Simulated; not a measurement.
# Magnetic state of NiO from several starts

A self-consistent run ends on one state, which hangs on the start. Several orders of NiO are therefore started and their energies compared.

Calculated with an electronic-structure code; PBEsol with U = 6 eV on Ni d; plane-wave spin-polarised DFT, collinear, default PAW files, self-consistent single point.

Most raw output is cut from this account.

## Step 1: The structure

The structure is cubic, space group Fm-3m (No. 225). The conventional cell has a = 4.172 Å, b = 4.172 Å, c = 4.172 Å, α = 90.00°, β = 90.00°, γ = 90.00°. Nearest to Ni lie 6 O at 2.09 Å. O has 6 Ni at 2.09 Å nearest. Farther neighbours and most contacts between anions are not listed.

As a file:

```cif
data_structure
_symmetry_space_group_name_H-M 'P 1'
_symmetry_Int_Tables_number 1
_cell_length_a 2.9499
_cell_length_b 2.9499
_cell_length_c 2.9499
_cell_angle_alpha 60.000
_cell_angle_beta 60.000
_cell_angle_gamma 60.000
_cell_volume 18.15
loop_
_atom_site_label
_atom_site_type_symbol
_atom_site_fract_x
_atom_site_fract_y
_atom_site_fract_z
_atom_site_occupancy
Ni1 Ni 0.00000 0.00000 0.00000 1
O2 O 0.50000 0.50000 0.50000 1
```

## Step 2: Order 1, typed as ferro +

The density is converged from the given moments; the state reached depends on that start.

All moments start parallel, the simplest order.

File input.yaml:

```yaml
crystal:
  lattice:
    - [0.0, 2.0859016414, 2.0859016414]
    - [2.0859016414, 0.0, 2.0859016414]
    - [2.0859016414, 2.0859016414, 0.0]
  atoms:
    - { symbol: Ni, position: [0.0, 0.0, 0.0], spin: 2.0 }
    - { symbol: O, position: [0.5, 0.5, 0.5] }
magnetization:
  spin_polarized: true
kpoints:
  mp_grid: { grid: [12, 12, 12] }
hamiltonian:
  xc: pbesol
  hubbard: { sites: [{ species: Ni, l: d, u_eff: 6.0 }] }
scf:
  occupations: { method: fermi_dirac, width: 0.1 }
checkpoint:
  write: ground.run
  compress: false
  write_wavefunctions: false
  write_every: 100000
```

Launch:

```sh
$ dft run input.yaml --threads 4 --pin off --max-ram 8192MiB --backend cpu --events-out ev --progress --plain --runs-dir out
```

Elapsed: 3.5 s, on 4 threads of Intel Xeon Platinum 8259CL at 2.50GHz (Skylake/Cascade Lake), shared host; peak memory 0.59 GiB.

Site moment by atom:

| atom | site moment (μB) |
| --- | --- |
| Ni1 | 1.71 |
| O2 | 0.22 |

The run ends ferromagnetic, with moments up to 1.71 μB.

## Step 3: Start 2: antiferro q=(0,1/2,1/2) +−

Wavevectors q are in fractions of the reciprocal vectors of the first cell as typed.

Opposed moments come next; the k mesh has the same density, so that energies compare.

The shells start from the occupation matrices of the lowest run so far, in the hope that the orders share one orbital state.

The cell is doubled to 4 atoms to hold this order.

File input.yaml:

```yaml
crystal:
  lattice:
    - [0.0, 2.0859016414, 2.0859016414]
    - [4.1718032828, 0.0, 4.1718032828]
    - [4.1718032828, 2.0859016414, 2.0859016414]
  atoms:
    - { symbol: Ni, position: [0.0, 0.0, 0.0], spin: 2.0 }
    - { symbol: Ni, position: [0.0, 0.5, 0.0], spin: -2.0 }
    - { symbol: O, position: [0.5, 0.0, 0.5] }
    - { symbol: O, position: [0.5, 0.5, 0.5] }
magnetization:
  spin_polarized: true
kpoints:
  mp_grid: { grid: [12, 6, 12] }
hamiltonian:
  xc: pbesol
  hubbard:
    occupation_matrices:
      a0_more:
        matrix:
          - [0.9974, 0.0, 0.0, 0.0, 0.0]
          - [0.0, 0.998, 0.0, 0.0, 0.0]
          - [0.0, 0.0, 0.998, 0.0, 0.0]
          - [0.0, 0.0, 0.0, 0.9974, 0.0]
          - [0.0, 0.0, 0.0, 0.0, 0.998]
      a0_less:
        matrix:
          - [0.1412, 0.0, 0.0, 0.0, 0.0]
          - [0.0, 0.9967, 0.0, 0.0, 0.0]
          - [0.0, 0.0, 0.9967, 0.0, 0.0]
          - [0.0, 0.0, 0.0, 0.1412, 0.0]
          - [0.0, 0.0, 0.0, 0.0, 0.9967]
    sites:
      - { site: 0, l: d, u_eff: 6.0, starting_ns: [{ spin: up, occupation_matrix: a0_more }, { spin: down, occupation_matrix: a0_less }] }
      - { site: 1, l: d, u_eff: 6.0, starting_ns: [{ spin: up, occupation_matrix: a0_less }, { spin: down, occupation_matrix: a0_more }] }
scf:
  occupations: { method: fermi_dirac, width: 0.1 }
  lower_state_search: "off"
checkpoint:
  write: ground.run
  compress: false
  write_wavefunctions: false
  write_every: 100000
```

The job ended after 2.4 s (4 threads; peak memory 0.52 GiB; 8.3 s of CPU time).

Site moment by atom:

| atom | site moment (μB) |
| --- | --- |
| Ni1 | 1.71 |
| Ni2 | -1.71 |
| O3 | -0.08 |
| O4 | 0.08 |

The run ends antiferromagnetic, with moments up to 1.71 μB, 6.50 meV an atom above the first run in free energy.

## Step 4: Run 3 (antiferro q=(0,0,1/2) +−)

A self-consistent run from these starting moments shows which magnetic state they lead to.

To compare like with like, the orbital state of the lowest run so far is carried over.

The cell is doubled to 4 atoms to hold this order.

This run holds the same structure in another cell (b 5.900 → 2.950 Å, c 5.109 → 5.900 Å, α 30.0 → 60.0°, β 54.7 → 60.0°).

input.yaml, the sections that differ from step 3:

```yaml
crystal:
  lattice:
    - [0.0, 2.0859016414, 2.0859016414]
    - [2.0859016414, 0.0, 2.0859016414]
    - [4.1718032828, 4.1718032828, 0.0]
  atoms:
    - { symbol: Ni, position: [0.0, 0.0, 0.0], spin: 2.0 }
    - { symbol: Ni, position: [0.0, 0.0, 0.5], spin: -2.0 }
    - { symbol: O, position: [0.5, 0.5, 0.25] }
    - { symbol: O, position: [0.5, 0.5, 0.75] }
kpoints:
  mp_grid: { grid: [12, 12, 6] }
# magnetization, hamiltonian, scf, checkpoint: as in step 3
```

Elapsed: 2.8 s, on 4 threads; peak memory 0.52 GiB; 9.5 s of CPU time.

Site moment by atom:

| atom | site moment (μB) |
| --- | --- |
| Ni1 | 1.65 |
| Ni2 | -1.65 |
| O3 | 0.00 |
| O4 | 0.00 |

The run ends antiferromagnetic, with moments up to 1.65 μB, 56.8 meV an atom below the first run in free energy.

## Step 5: Start 4: ferro +

The same order again, its shells started from the orbital state of the lowest run.

File input.yaml:

```yaml
crystal:
  lattice:
    - [0.0, 2.0859016414, 2.0859016414]
    - [2.0859016414, 0.0, 2.0859016414]
    - [2.0859016414, 2.0859016414, 0.0]
  atoms:
    - { symbol: Ni, position: [0.0, 0.0, 0.0], spin: 2.0 }
    - { symbol: O, position: [0.5, 0.5, 0.5] }
magnetization:
  spin_polarized: true
kpoints:
  mp_grid: { grid: [12, 12, 12] }
hamiltonian:
  xc: pbesol
  hubbard:
    occupation_matrices:
      a0_more:
        matrix:
          - [0.9938, 0.0, 0.0, 0.0, 0.0]
          - [0.0, 0.998, 0.0, 0.0, 0.0]
          - [0.0, 0.0, 0.998, 0.0, 0.0]
          - [0.0, 0.0, 0.0, 0.9938, 0.0]
          - [0.0, 0.0, 0.0, 0.0, 0.998]
      a0_less:
        matrix:
          - [0.1632, -0.0001, -0.0001, 0.0, 0.0002]
          - [-0.0001, 0.9966, 0.0, -0.0002, 0.0]
          - [-0.0001, 0.0, 0.9966, 0.0002, 0.0]
          - [0.0, -0.0002, 0.0002, 0.1632, 0.0]
          - [0.0002, 0.0, 0.0, 0.0, 0.9966]
    sites:
      - { site: 0, l: d, u_eff: 6.0, starting_ns: [{ spin: up, occupation_matrix: a0_more }, { spin: down, occupation_matrix: a0_less }] }
scf:
  occupations: { method: fermi_dirac, width: 0.1 }
  lower_state_search: "off"
checkpoint:
  write: ground.run
  compress: false
  write_wavefunctions: false
  write_every: 100000
```

Run time: 7.2 s. Hardware: 4 threads; peak memory 0.6 GiB.

The run ends ferromagnetic, with moments up to 1.71 μB.

It ends on the same state as the earlier run of this order.

## Step 6: Run 5 (antiferro q=(0,1/2,1/2) +−)

An open shell under U can end in several orbital states, so this order is run again from the occupation matrices of the lowest run so far.

input.yaml, as its differences from that of step 5:

```diff
@@ -3,6 +3,8 @@
     - [0.0, 2.0859016414, 2.0859016414]
-    - [2.0859016414, 0.0, 2.0859016414]
-    - [2.0859016414, 2.0859016414, 0.0]
+    - [4.1718032828, 0.0, 4.1718032828]
+    - [4.1718032828, 2.0859016414, 2.0859016414]
   atoms:
     - { symbol: Ni, position: [0.0, 0.0, 0.0], spin: 2.0 }
+    - { symbol: Ni, position: [0.0, 0.5, 0.0], spin: -2.0 }
+    - { symbol: O, position: [0.5, 0.0, 0.5] }
     - { symbol: O, position: [0.5, 0.5, 0.5] }
@@ -11,3 +13,3 @@
 kpoints:
-  mp_grid: { grid: [12, 12, 12] }
+  mp_grid: { grid: [12, 6, 12] }
 hamiltonian:
@@ -32,2 +34,3 @@
       - { site: 0, l: d, u_eff: 6.0, starting_ns: [{ spin: up, occupation_matrix: a0_more }, { spin: down, occupation_matrix: a0_less }] }
+      - { site: 1, l: d, u_eff: 6.0, starting_ns: [{ spin: up, occupation_matrix: a0_less }, { spin: down, occupation_matrix: a0_more }] }
 scf:
```

The job ended after 9.6 s (4 threads; peak memory 1 GiB).

The run ends antiferromagnetic, with moments up to 1.71 μB, 6.50 meV an atom above the first run in free energy.

It ends on the same state as the earlier run of this order.

## Step 7: Energies of the orders

Lowest of the starts tried; no proof of the ground state. Ranking, by row:

| typed order | final state | order kept | energy over the lowest (meV an atom) | energy (meV a magnetic atom) | largest moment (μB) | net moment (μB a cell) | atoms |
| --- | --- | --- | --- | --- | --- | --- | --- |
| antiferro q=(0,0,1/2) +- | antiferromagnetic | yes | 0 | 0 | 1.645 | 0 | 4 |
| ferro + | ferromagnetic | yes | 56.79 | 113.6 | 1.706 | 2 | 2 |
| antiferro q=(0,1/2,1/2) +- | antiferromagnetic | yes | 63.29 | 126.6 | 1.715 | 0 | 4 |

## Step 8: Check by the couplings

Couplings from a run on the lowest state (constrained moments), the nearest shells, then any above a tenth of the largest J:

| pair | distance (Å) | mean J (meV) | range within the shell (meV) |
| --- | --- | --- | --- |
| Ni–Ni | 2.95 | 0.623 | 0.14 |
| Ni–Ni | 4.17 | -9.07 | 0 |
| Ni–Ni | 5.11 | 0.0134 | 0 |
| Ni–Ni | 5.90 | -0.243 | 0 |
| Ni–Ni | 6.60 | -0.0171 | 0.0059 |
| Ni–Ni | 7.23 | -0.0103 | 0 |
| Ni–Ni | 7.80 | -6.8e-4 | 0 |
| Ni–Ni | 8.34 | 0.179 | 0 |

With E = −Σ J e·e over ordered pairs, summed pair by pair out to 8.85 Å, the orders cost (meV a magnetic atom):

| typed order | self-consistent | from the couplings |
| --- | --- | --- |
| antiferro q=(0,0,1/2) +- | 0.0 | 0.0 |
| ferro + | 113.6 | 102.6 |
| antiferro q=(0,1/2,1/2) +- | 126.6 | 112.3 |

## Step 9: Results

| Quantity | Value |
| --- | --- |
| lowest state found | antiferromagnetic (typed antiferro q=(0,0,1/2) +−) |
| largest site moment in that state | 1.65 μB |
| net moment a cell in that state | 0 μB |
| next state | ferromagnetic, 114 meV a magnetic atom higher |

**Reading.** Of the runs that finished, the antiferromagnetic state from the start «antiferro q=(0,0,1/2) +−» lies lowest, with moments up to 1.65 μB, 114 meV a magnetic atom below the next, a ferromagnetic state. The moments on Ni change by no more than 5 % between the orders, so they keep their size. The couplings rank the orders as the self-consistent runs do; the largest miss is 14.3 meV, on an order at 127 meV.

What this leaves open: Only 3 distinct collinear end states were compared; further patterns, canted and longer-period orders are not in the ranking. The cell is a database entry; whether it is the phase that this substance takes at low temperature was not checked, so the results belong to this structure alone. The program's own search for lower states was off in the run that this rests on.

[Logs and program files are shortened in this print: banners, set-up blocks, solver, clock and traceback lines can be left out without a mark of their own.]

[Logs are printed without paths, hosts, clocks, repeated set-up lines and the standing remarks that a program may print on its own settings, such as how far it seeks lower states.]

[Hosts, paths, dates, database ids (printed as entryN), source tags and the programs' standing remarks are cut or masked in the printed files.]

[Where a cell is said to come from a database of computed structures, the database is the Materials Project.]
